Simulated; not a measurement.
# Angle-resolved view of the (211) face of bcc Ba (8-atom slab), part 4 of 4

Aim: the bands that angle-resolved photoemission would see on the (211) face of bcc Ba (8-atom slab), and the vacuum level. Spin–orbit coupling is left out of the bands unless a step names it.

DFT, PBE, plane-wave PAW, default files, scalar-relativistic.

So far. Step 4 (Bands by layer): The largest force component on a free atom is 0.010 eV/Å, so the atoms are at rest for these settings too. At the Fermi level the DOS is 11.93 states/eV a cell. Step 5 (A slab without images along the normal): The work function move by 0.00 eV at most against the base run, so this change doesn't matter for them.

## (6) Other settings

This step: DFT, PBE, plane-wave PAW, default files, scalar-relativistic; changed: basis.ecutwfc = "18.4 Ry", magnetization = {"spin_polarized": true}.

Other settings are tried.

The input, input.yaml:

```yaml
crystal:
  lattice:
    - [8.313120037, 0.0, 0.0]
    - [-10.5803345926, 3.7023458657, 0.0]
    - [0.0, 0.0, 30.3258407607]
  atoms:
    - { symbol: Ba, position: [0.1269207663, 0.1269207663, 0.7326960249], spin: 1.0 }
    - { symbol: Ba, position: [0.6933194955, 0.1933194955, 0.6683091218], spin: 1.0 }
    - { symbol: Ba, position: [0.4212812492, 0.4212812492, 0.6007798633], spin: 2.0 }
    - { symbol: Ba, position: [0.0833333332, 0.5833333332, 0.533742654], spin: 2.0 }
    - { symbol: Ba, position: [0.7500000002, 0.7500000002, 0.466257346], spin: 2.0 }
    - { symbol: Ba, position: [0.4120520842, 0.9120520842, 0.3992201367], spin: 3.0 }
    - { symbol: Ba, position: [0.1400138378, 0.1400138378, 0.3316908782], spin: 2.0 }
    - { symbol: Ba, position: [0.7064125671, 0.2064125671, 0.2673039751], spin: 1.0 }
kpoints:
  mp_grid: { grid: [14, 14, 1] }
scf:
  occupations: { method: fermi_dirac, width: 0.05 }
  n_extra_bands: 28
hamiltonian:
  xc: pbe
  pseudopotentials: { kind: paw }
output:
  forces: true
  write_potential: true
  volumetric_format: []
  dos:
    projected: true
    de: 0.05
    e_range: [-30, 12]
    method: { smearing: { sigma: 0.15, scheme: gaussian } }
basis:
  ecutwfc: "18.4 Ry"
magnetization:
  spin_polarized: true
```

On the command line:

```bash
$ dft run input.yaml --threads 4 --pin off --max-ram 12288MiB --backend cpu --events-out ev --progress --plain --runs-dir out
```

Numbers of over 12 decimals in the logs are rounded to 6 here.

What it wrote:

```text
Warning: basis.ecutwfc = 250.344753 eV is below the records' recommended 420 eV, and the density's cutoff is lower with it unless basis.ecutrho_ratio is high enough to keep the records' density cutoff: compare with a run at a higher cutoff
[...]
Crystal: 8 atoms, lattice volume = 933.370 Å³
Basis set: ecut = 250.344753 eV, 8439 PW (Γ), FFT grids on a1+a2, −2a1−a2, a3, exchange–correlation on 48×80×320 points (8 copies of the dense FFT grid, shifted against one another)
Bands: 68, of which v1, the nominal top of the filled ones, is band 40 counted from 1 (39 counted from 0)
Symmetry: 2 space group operations
[...]
k-points: 64 of 196 (time reversal used)
[...]
Starting moments: Σ|m| = 14 μB on 8 of 8 sites
[...]
SCF iter   1: F=—  HF=-47592.683397 eV  |F-HF|=—  |Δ(HF+E_count)|=         —  Δρ=2.13e-2 (↑2.11e-2 ↓2.13e-2)  dr2=2.62e1  dr2_m=3.69e0  M=2.847 μB ∫|m|=2.850 μB  β_m=0.30  ethr=3.10e-3  ⟨swp⟩=12.0  Hψ=57559  notcnv=0  defer=182
[...]
spin=Collinear: LDOS preconditioning applied to the charge; magnetization (m = ρ↑ − ρ↓) channel mixes plain (no charge-response kernel on spin).
SCF iter   2: F=—  HF=-47593.009578 eV  |F-HF|=—  |Δ(HF+E_count)|=   3.26e-1  Δρ=1.54e-2 (↑1.52e-2 ↓1.54e-2)  dr2=9.52e0  dr2_m=1.94e0  M=2.061 μB ∫|m|=2.067 μB  β_m=0.30  ethr=3.10e-3  ⟨swp⟩=2.7  Hψ=11510  notcnv=0  defer=1108
[...]
SCF iter   8: F=—  HF=-47594.169602 eV  |F-HF|=—  |Δ(HF+E_count)|=   3.59e-2  Δρ=2.14e-3 (↑2.14e-3 ↓2.14e-3)  dr2=3.11e-3  dr2_m=3.91e-2  M=0.778 μB ∫|m|=0.784 μB  β_m=0.30  ethr=1.09e-5  ⟨swp⟩=2.2  Hψ=8984  notcnv=0  defer=812
[...]
spin-set hold released at iteration 8 (site moments contracting): the magnetisation degrees of freedom join the quasi-Newton model from the next iteration; the mixer history was flushed
SCF iter   9: F=—  HF=-47594.190726 eV  |F-HF|=—  |Δ(HF+E_count)|=   2.11e-2  Δρ=1.56e-3 (↑1.56e-3 ↓1.56e-3)  dr2=2.32e-3  dr2_m=2.08e-2  M=0.667 μB ∫|m|=0.675 μB  β_m=0.65  ethr=3.89e-6  ⟨swp⟩=1.0  Hψ=7968  notcnv=0  defer=811
[...]
SCF iter  24: F=-47594.224935 eV  HF=-47594.224935 eV  |F-HF|=2.33e-10  |Δ(HF+E_count)|=   2.01e-9  Δρ=6.01e-8 (↑6.01e-8 ↓5.79e-8)  dr2=1.28e-11  dr2_m=2.90e-11  M=-0.000 μB ∫|m|=0.000 μB  ethr=1.00e-12  ⟨swp⟩=7.7  Hψ=34755  notcnv=0
SCF 1 converged in 24 iterations: F = -47594.224935 eV  dr2 = 1.28e-11
[...]
WARN: the starting moments were not kept: the SCF closed with an absolute magnetisation of 3.6e-4 μB, where they sum to 14 μB in size (8 sites). That is at most 0.1 of that sum. Measured as dr2_m measures the in/out step, that magnetisation stands 1.0e-9 eV from none, at or under the dr2_threshold of 1.0e-7 eV: it is no larger than a step whose dr2_m would equal this threshold. The system may hold no moment; this SCF [...]
[...]
SCF converged after 24 iterations
Magnetization: -0.0001 μB (40.0000 up, 40.0000 down)
Absolute magnetization: 0.0004 μB (∫|ρ↑−ρ↓|, with the PAW one-centre terms)
[...]
Per-site moments (μB) at R_I (Å): [(-3.528182407869228e-5, 1.732346), (-1.1350783962651144e-5, 1.757546), (2.9678487272049104e-6, 1.732346), (5.452247123312561e-6, 1.782792), (-9.626062814069984e-7, 1.782792), (-1.1243887737576031e-5, 1.732346), (8.156250797790582e-6, 1.757546), (1.1513292457258497e-5, 1.732346)]
Free energy (F): -47594.224935 eV
[...]
Internal energy: -47594.129638 eV  (E = F + TS)
E sigma→0 (E₀):  -47594.177286 eV
Entropy (-TS):   -0.095297 eV (-11.912 meV/atom)
Fermi energy:    2.156703 eV
[...]
--- Forces (eV/Å), atoms counted from 1 ---
  atom   1  Ba     0.00613702    -0.01002172     0.00381111
  atom   2  Ba    -0.00749566     0.01224035    -0.00221198
  atom   3  Ba    -0.00057290     0.00093555    -0.00888975
  atom   4  Ba     0.00167738    -0.00273915     0.03544585
  atom   5  Ba    -0.00167737     0.00273913    -0.03544716
  atom   6  Ba     0.00057290    -0.00093555     0.00889069
  atom   7  Ba     0.00749563    -0.01224031     0.00221317
  atom   8  Ba    -0.00613701     0.01002169    -0.00381123
  max |Σ_I F_I| component: 6.84e-7 eV/Å
--- Band table (eV; the first three rows and the last of 128) ---
  k-point 0 ↑: bands = [... 36 lower, 1.4162, 1.6214, 1.8669, 1.9989, 2.4622, 2.6033, 2.6371, 2.6944, ... 24 higher]
  k-point 1 ↑: bands = [... 36 lower, 1.4644, 1.6731, 1.8955, 2.0375, 2.4119, 2.5629, 2.6544, 2.6677, ... 24 higher]
  k-point 2 ↑: bands = [... 36 lower, 1.5898, 1.7994, 1.9587, 2.0979, 2.3852, 2.4566, 2.6199, 2.6697, ... 24 higher]
  k-point 63 ↓: bands = [... 36 lower, 1.0848, 1.0849, 1.2542, 1.2542, 2.3502, 2.3503, 2.8583, 2.8583, ... 24 higher]
```

Wall time 6.6 min (4 threads of Arm Neoverse V1, shared host); peak memory 2.7 GiB.

Residual by cycle:

cycle, log10 residual and a bar from the least value:
```
        1        1.4 ##############################
        3        0.7 ############################
        5       -2.1 ######################
        7       -1.3 #######################
        9       -2.6 ####################
       11       -4.3 ################
       14       -6.6 ###########
       16       -6.6 ###########
       18       -7.2 #########
       20       -8.8 #####
       22       -9.8 ###
       24      -10.9
```

The run finished with changed settings (basis.ecutwfc = "18.4 Ry" and magnetization = {"spin_polarized": true}); it serves as a test.

The two runs compared:

```
                               quantity   this run  sound run  difference
                       free energy (eV)  -47594.22  -47594.93       0.705
           energy at zero smearing (eV)  -47594.18  -47594.88       0.704
                  smearing term TS (eV)   0.095297   0.095523     -2.3e-4
                      Fermi energy (eV)     2.1567     2.1539     0.00281
                 gap by band count (eV)   -0.23067   -0.23026     -4.1e-4
                     magnetization (μB)  -7.772e-5          0     -7.8e-5
            absolute magnetization (μB)   3.660e-4          0      3.7e-4
                    symmetry operations          2          4          -2
DOS at the Fermi level (states/eV/cell)     11.899     11.927     -0.0279
         work function, upper face (eV)     2.3542     2.3545     -3.0e-4
```

## (7) What came out

| Quantity | Value |
| --- | --- |
| work function | 2.35 eV |
| states held at the top | 0.19 eV at (½,½) (47 % on each face); 0.28 eV at (½,0) (47 % on each face); 2.21 eV at (½,0) (43 % on each face); 2.40 eV at Γ (47 % on each face) |

In words: The Fermi level of the (211) face of bcc Ba (8-atom slab) lies 2.35 eV below the vacuum. 4 levels of weight over 0.3 between −3.0 and 2.6 eV at the labelled points keep to the outer layers (over 36 % in the top region, under 6 % in the middle), as surface states do (in so thin a slab a quantum-well level with a node in the middle can look the same); of these the nearest to the zero is at 0.19 eV ((½,½)), an empty state that only inverse or two-photon photoemission would see. At 21.2 eV the valence spectrum has its highest listed peak within 10.8 eV at 0.2 eV (Ba 5d*). At 1486.7 eV the valence spectrum has its highest listed peak within 13 eV at 0.2 eV (Ba 5d*), and the deeper Ba 5p line at 14.1 eV is higher still (without the spin–orbit splitting that a measurement shows). The shell named is the one with most of the intensity, cross sections included, not always the one with most states there. With Coulomb interaction cut along the normal, the work function stays within 0.02 eV. Small or evenly spaced maxima in the DOS and spectra can be ripples of the k-mesh or the slab's few quantum-well levels. Spin–orbit coupling is left out, which matters for the heavy atoms here.

[Logs are printed without paths, hosts, clocks, repeated set-up lines and the standing remarks that a program may print on its own settings, such as how far it seeks lower states.]

[Hosts, paths, dates, database ids (printed as entryN), source tags and the programs' standing remarks are cut or masked in the printed files.]

[Maps of the electrostatic potential energy from the program leave out the sawtooth potential of an applied field or a dipole correction, so their vacuum need not be flat; work functions include it.]
